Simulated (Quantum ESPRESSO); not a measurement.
## CaF2 (Fm-3m): a volume series of phonon spectra

Wanted: mode Grüneisen parameters of CaF2 and a free-energy fit over volumes.

Experimental results on record:
- heat capacity C_P per formula unit 68.7 J/mol/K near room temperature (given in “High-Throughput Prediction of Finite-Temperature Properties using the Quasi-Harmonic Approximation”, 2016, arXiv:1603.06924)

Method: DFT LDA, scalar-relativistic, plane waves, PseudoDojo norm-conserving pseudopotentials, in Quantum ESPRESSO 7.5.

### 1. The starting structure

It takes space group Fm-3m (No. 225, cubic). Conventional cell: a = 5.462 Å, b = 5.462 Å, c = 5.462 Å, α = 90.00°, β = 90.00°, γ = 90.00°. Nearest to Ca lie 8 F at 2.37 Å. Nearest to F lie 4 Ca at 2.37 Å. Farther neighbours and most contacts between anions are not listed.

### 2. A first coarse run

Before spending time, one coarse run tells the gap and the pressure of the starting cell.

The input, probe.in:

```
&control
   calculation = 'scf'
   prefix = 'x'
   outdir = './tmp'
   pseudo_dir = './pseudo'
   tprnfor = .true.
   tstress = .true.
   verbosity = 'high'
/
&system
   ibrav = 0
   nat = 3
   ntyp = 2
   ecutwfc = 84.0
   occupations = 'smearing'
   smearing = 'gaussian'
   degauss = 0.01
/
&electrons
   conv_thr = 1.0d-07
   mixing_beta = 0.7
   electron_maxstep = 100
/
ATOMIC_SPECIES
 Ca     40.0780  Ca.upf
 F      18.9984  F.upf
CELL_PARAMETERS angstrom
     0.000000000    2.731000000    2.731000000
     2.731000000    0.000000000    2.731000000
     2.731000000    2.731000000    0.000000000
ATOMIC_POSITIONS crystal
 Ca     0.000000000   0.000000000   0.000000000
 F      0.250000000   0.250000000   0.250000000
 F      0.750000000   0.750000000   0.750000000
K_POINTS automatic
 6 6 6 0 0 0
```

On the command line:

```sh
OMP_NUM_THREADS=1 mpirun -n 4 pw.x -nk 4 -in probe.in > probe.out
```

Log:

```text
Program PWSCF v.7.5

     This program is part of the open-source Quantum ESPRESSO suite
     for quantum simulation of materials; please cite
         "P. Giannozzi et al., J. Phys.:Condens. Matter 21 395502 (2009);
         "P. Giannozzi et al., J. Phys.:Condens. Matter 29 465901 (2017);
         "P. Giannozzi et al., J. Chem. Phys. 152 154105 (2020);
     in publications or presentations arising from this work. More details at

     Message from routine setup:
     using ibrav=0 with symmetry is DISCOURAGED, use correct ibrav instead

     G-vector sticks info
     --------------------
     sticks:   dense  smooth     PW     G-vecs:    dense   smooth      PW
     Sum        1237    1237    361                28571    28571    4573

     Using Slab Decomposition

     bravais-lattice index     =            0
     lattice parameter (alat)  =       7.2985  a.u.
     unit-cell volume          =     274.9107 (a.u.)^3
     number of atoms/cell      =            3
     number of atomic types    =            2
     number of electrons       =        24.00
     number of Kohn-Sham states=           16
     kinetic-energy cutoff     =      84.0000  Ry
     charge density cutoff     =     336.0000  Ry
     scf convergence threshold =      1.0E-07
     mixing beta               =       0.7000
     number of iterations used =            8  plain     mixing
     Exchange-correlation= SLA  PW   NOGX NOGC
                           (   1   4   0   0   0   0   0)

     celldm(1)=   7.298533  celldm(2)=   0.000000  celldm(3)=   0.000000
     celldm(4)=   0.000000  celldm(5)=   0.000000  celldm(6)=   0.000000

     crystal axes: (cart. coord. in units of alat)
               a(1) = (   0.000000   0.707107   0.707107 )
               a(2) = (   0.707107   0.000000   0.707107 )
               a(3) = (   0.707107   0.707107   0.000000 )

     reciprocal axes: (cart. coord. in units 2 pi/alat)
               b(1) = ( -0.707107  0.707107  0.707107 )
               b(2) = (  0.707107 -0.707107  0.707107 )
               b(3) = (  0.707107  0.707107 -0.707107 )

     PseudoPot. # 1 for Ca read from file:
     ./pseudo/Ca.upf
     Pseudo is Norm-conserving + core correction, Zval = 10.0
     Using radial grid of 1724 points,  6 beta functions with:
                l(1) =   0
                l(2) =   0
                l(3) =   1
                l(4) =   1
                l(5) =   2
                l(6) =   2

     PseudoPot. # 2 for F  read from file:
     ./pseudo/F.upf
     Pseudo is Norm-conserving + core correction, Zval =  7.0
     Using radial grid of  824 points,  5 beta functions with:
                l(1) =   0
                l(2) =   0
                l(3) =   1
                l(4) =   1
                l(5) =   2

     atomic species   valence    mass     pseudopotential
     Ca               10.00    40.07800     Ca( 1.00)
     F                 7.00    18.99840     F ( 1.00)

     48 Sym. Ops., with inversion, found

                                    s                        frac. trans.

      isym =  1     identity

 cryst.   s( 1) = (     1          0          0      )
                  (     0          1          0      )
                  (     0          0          1      )

 cart.    s( 1) = (  1.0000000 -0.0000000  0.0000000 )
                  ( -0.0000000  1.0000000  0.0000000 )
                  ( -0.0000000  0.0000000  1.0000000 )

      isym =  2     180 deg rotation - cart. axis [0,0,1]

 cryst.   s( 2) = (     0          1         -1      )
                  (     1          0         -1      )
                  (     0          0         -1      )

 cart.    s( 2) = ( -1.0000000  0.0000000  0.0000000 )
                  (  0.0000000 -1.0000000  0.0000000 )
                  (  0.0000000 -0.0000000  1.0000000 )

      isym =  3     180 deg rotation - cart. axis [0,1,0]

 cryst.   s( 3) = (     0         -1          1      )
                  (     0         -1          0      )
                  (     1         -1          0      )

 cart.    s( 3) = ( -1.0000000 -0.0000000 -0.0000000 )
                  (  0.0000000  1.0000000 -0.0000000 )
                  (  0.0000000  0.0000000 -1.0000000 )

      isym =  4     180 deg rotation - cart. axis [1,0,0]

 cryst.   s( 4) = (    -1          0          0      )
                  (    -1          0          1      )
                  (    -1          1          0      )

 cart.    s( 4) = (  1.0000000  0.0000000 -0.0000000 )
                  ( -0.0000000 -1.0000000 -0.0000000 )
                  ( -0.0000000 -0.0000000 -1.0000000 )

      isym =  5     180 deg rotation - cart. axis [1,1,0]

 cryst.   s( 5) = (    -1          0          1      )
[...]
cart.    s( 5) = ( -0.0000000  1.0000000 -0.0000000 )
[...]
isym =  6     180 deg rotation - cart. axis [1,-1,0]

 cryst.   s( 6) = (     0         -1          0      )
[...]
cart.    s( 6) = (  0.0000000 -1.0000000 -0.0000000 )
[...]
isym =  7      90 deg rotation - cart. axis [0,0,-1]

 cryst.   s( 7) = (     0          1          0      )
[...]
cart.    s( 7) = (  0.0000000  1.0000000  0.0000000 )
[...]
isym =  8      90 deg rotation - cart. axis [0,0,1]

 cryst.   s( 8) = (     1          0         -1      )
[...]
cart.    s( 8) = ( -0.0000000 -1.0000000  0.0000000 )
[...]
isym =  9     180 deg rotation - cart. axis [1,0,1]

 cryst.   s( 9) = (    -1          1          0      )
[...]
cart.    s( 9) = (  0.0000000  0.0000000  1.0000000 )
[...]
isym = 10     180 deg rotation - cart. axis [-1,0,1]

 cryst.   s(10) = (     0          0         -1      )
[...]
cart.    s(10) = ( -0.0000000  0.0000000 -1.0000000 )
[...]
isym = 11      90 deg rotation - cart. axis [0,1,0]

 cryst.   s(11) = (     0          0          1      )
[...]
cart.    s(11) = ( -0.0000000 -0.0000000  1.0000000 )
[...]
isym = 12      90 deg rotation - cart. axis [0,-1,0]

 cryst.   s(12) = (     1         -1          0      )
[...]
cart.    s(12) = (  0.0000000 -0.0000000 -1.0000000 )
[...]
isym = 13     180 deg rotation - cart. axis [0,1,1]

 cryst.   s(13) = (     1          0          0      )
[...]
cart.    s(13) = ( -1.0000000  0.0000000 -0.0000000 )
[...]
occupation numbers
     1.0000   1.0000   1.0000   1.0000   1.0000   1.0000   1.0000   1.0000
     1.0000   1.0000   1.0000   1.0000   0.0000   0.0000   0.0000   0.0000

          k =-0.3536-0.3536 0.3536 (  3582 PWs)   bands (ev):

   -32.5038 -16.6762 -16.1434 -13.7651 -13.7651 -13.1621   1.4212   1.4212
     1.6474   1.7003   2.1205   2.1205  12.2514  12.2514  12.6450  13.3024

     occupation numbers
     1.0000   1.0000   1.0000   1.0000   1.0000   1.0000   1.0000   1.0000
     1.0000   1.0000   1.0000   1.0000   0.0000   0.0000   0.0000   0.0000

          k = 0.2357 0.0000-0.0000 (  3587 PWs)   bands (ev):

[...]
occupation numbers
[...]
k = 0.3536 0.1179-0.1179 (  3570 PWs)   bands (ev):

[...]
occupation numbers
[...]
k =-0.2357-0.4714 0.4714 (  3576 PWs)   bands (ev):

[...]
occupation numbers
[...]
k =-0.1179-0.3536 0.3536 (  3574 PWs)   bands (ev):

[...]
occupation numbers
[...]
k = 0.0000-0.2357 0.2357 (  3573 PWs)   bands (ev):

[...]
occupation numbers
[...]
k = 0.4714 0.0000-0.0000 (  3567 PWs)   bands (ev):

[...]
occupation numbers
[...]
k =-0.1179-0.5893 0.5893 (  3569 PWs)   bands (ev):

[...]
occupation numbers
[...]
k =-0.0000-0.4714 0.4714 (  3578 PWs)   bands (ev):

[...]
occupation numbers
[...]
k =-0.7071 0.0000 0.0000 (  3572 PWs)   bands (ev):

[...]
occupation numbers
[...]
k =-0.2357-0.4714 0.7071 (  3555 PWs)   bands (ev):

[...]
occupation numbers
[...]
k =-0.1179-0.3536 0.5893 (  3578 PWs)   bands (ev):

   -32.4948 -16.5606 -16.4348 -13.8113 -13.4355 -13.2988   0.8278   0.8623
     1.7816   1.9504   2.6247   2.6777  11.3168  12.5321  12.8041  13.0272

     occupation numbers
     1.0000   1.0000   1.0000   1.0000   1.0000   1.0000   1.0000   1.0000
     1.0000   1.0000   1.0000   1.0000   0.0000   0.0000   0.0000   0.0000

          k =-0.7071 0.2357 0.0000 (  3570 PWs)   bands (ev):

   -32.4918 -16.7169 -16.2910 -13.8348 -13.5606 -13.1472   0.4462   1.0104
     1.5939   2.2428   2.6559   2.9054  11.1012  12.5990  12.7472  13.1822

     occupation numbers
     1.0000   1.0000   1.0000   1.0000   1.0000   1.0000   1.0000   1.0000
     1.0000   1.0000   1.0000   1.0000   0.0000   0.0000   0.0000   0.0000

     the Fermi energy is     9.3546 ev

!    total energy              =    -176.20077868 Ry
     estimated scf accuracy    <       0.00000006 Ry
     smearing contrib. (-TS)   =      -0.00000000 Ry
     internal energy E=F+TS    =    -176.20077868 Ry

     The total energy is F=E-TS. E is the sum of the following terms:
     one-electron contribution =     -64.27563309 Ry
     hartree contribution      =      44.43133879 Ry
     xc contribution           =     -36.30450702 Ry
     ewald contribution        =    -120.05197736 Ry

     convergence has been achieved in   8 iterations

     Forces acting on atoms (cartesian axes, Ry/au):

     atom    1 type  1   force =     0.00000000    0.00000000    0.00000000
     atom    2 type  2   force =     0.00000000    0.00000000    0.00000000
     atom    3 type  2   force =     0.00000000   -0.00000000   -0.00000000
     The non-local contrib.  to forces
     atom    1 type  1   force =    -0.00000000   -0.00000000    0.00000000
     atom    2 type  2   force =    -0.00000000    0.00000000   -0.00000000
     atom    3 type  2   force =     0.00000000   -0.00000000   -0.00000000
     The ionic contribution  to forces
     atom    1 type  1   force =     0.00000000    0.00000000    0.00000000
     atom    2 type  2   force =     0.00000000    0.00000000    0.00000000
     atom    3 type  2   force =    -0.00000000    0.00000000    0.00000000
     The local contribution  to forces
     atom    1 type  1   force =     0.00000000   -0.00000000   -0.00000000
     atom    2 type  2   force =    -0.00000000   -0.00000000   -0.00000000
     atom    3 type  2   force =    -0.00000000   -0.00000000   -0.00000000
     The core correction contribution to forces
     atom    1 type  1   force =     0.00000000    0.00000000    0.00000000
     atom    2 type  2   force =    -0.00000000   -0.00000000   -0.00000000
     atom    3 type  2   force =    -0.00000000   -0.00000000   -0.00000000
     The Hubbard contrib.    to forces
     atom    1 type  1   force =     0.00000000    0.00000000    0.00000000
     atom    2 type  2   force =     0.00000000    0.00000000    0.00000000
     atom    3 type  2   force =     0.00000000    0.00000000    0.00000000
     The SCF correction term to forces
     atom    1 type  1   force =     0.00000000   -0.00000000   -0.00000000
     atom    2 type  2   force =     0.00000000   -0.00000000    0.00000000
     atom    3 type  2   force =    -0.00000000    0.00000000   -0.00000000

     Total force =     0.000000     Total SCF correction =     0.000000

     Computing stress (Cartesian axis) and pressure

          total   stress  (Ry/bohr**3)                   (kbar)     P=      -67.52
  -0.00045899  -0.00000000  -0.00000000          -67.52       -0.00       -0.00
  -0.00000000  -0.00045899  -0.00000000           -0.00      -67.52       -0.00
  -0.00000000  -0.00000000  -0.00045899           -0.00       -0.00      -67.52

     kinetic stress (kbar)  32516.17      0.00      0.00
                                0.00  32516.17      0.00
                                0.00      0.00  32516.17

     local   stress (kbar) -12846.17     -0.00     -0.00
                               -0.00 -12846.17     -0.00
                               -0.00     -0.00 -12846.17

     nonloc. stress (kbar)   -649.92     -0.00     -0.00
                               -0.00   -649.92      0.00
                               -0.00      0.00   -649.92

     hartree stress (kbar)   7925.09     -0.00      0.00
                               -0.00   7925.09      0.00
                                0.00      0.00   7925.09

     exc-cor stress (kbar)  -1234.31      0.00      0.00
                                0.00  -1234.31      0.00
                                0.00      0.00  -1234.31

     corecor stress (kbar)  -4365.06     -0.00     -0.00
                               -0.00  -4365.06     -0.00
                               -0.00     -0.00  -4365.06

     ewald   stress (kbar) -21413.32      0.00     -0.00
                                0.00 -21413.32      0.00
                               -0.00      0.00 -21413.32

     hubbard stress (kbar)      0.00      0.00      0.00
                                0.00      0.00      0.00
                                0.00      0.00      0.00

     DFT-D   stress (kbar)      0.00      0.00      0.00
[...]
XDM     stress (kbar)      0.00      0.00      0.00
[...]
dft-nl  stress (kbar)      0.00      0.00      0.00
                                0.00      0.00      0.00
                                0.00      0.00      0.00

     TS-vdW  stress (kbar)      0.00      0.00      0.00
                                0.00      0.00      0.00
                                0.00      0.00      0.00

     MDB     stress (kbar)      0.00      0.00      0.00
                                0.00      0.00      0.00
                                0.00      0.00      0.00

     3D-RISM stress (kbar)      0.00      0.00      0.00
                                0.00      0.00      0.00
                                0.00      0.00      0.00

     Writing all to output data dir ./tmp/x.save/ :
     XML data file, charge density, pseudopotentials, collected wavefunctions

   JOB DONE.
```

Wall time 5.2 s (4 MPI ranks of Arm Neoverse V1, shared host); 20 s of CPU time.

Numbers from this step:

```
volume per atom   : 13.58 Å³
pressure          : -6.752 GPa
gap on the k-mesh : 6.947 eV
```

The start is under -6.8 GPa at this level and looks like an insulator or semiconductor on this mesh.

(Continued in part 2 of 8.)

[Logs are printed without paths, hosts, clocks, repeated set-up lines and the standing remarks that a program may print on its own settings, such as how far it seeks lower states.]

[Hosts, paths, dates, database ids (printed as entryN), source tags and the programs' standing remarks are cut or masked in the printed files.]

[A step with changed settings may run another functional than the one named; its input shows which.]

[Of the runs on displaced cells, only some may be shown.]
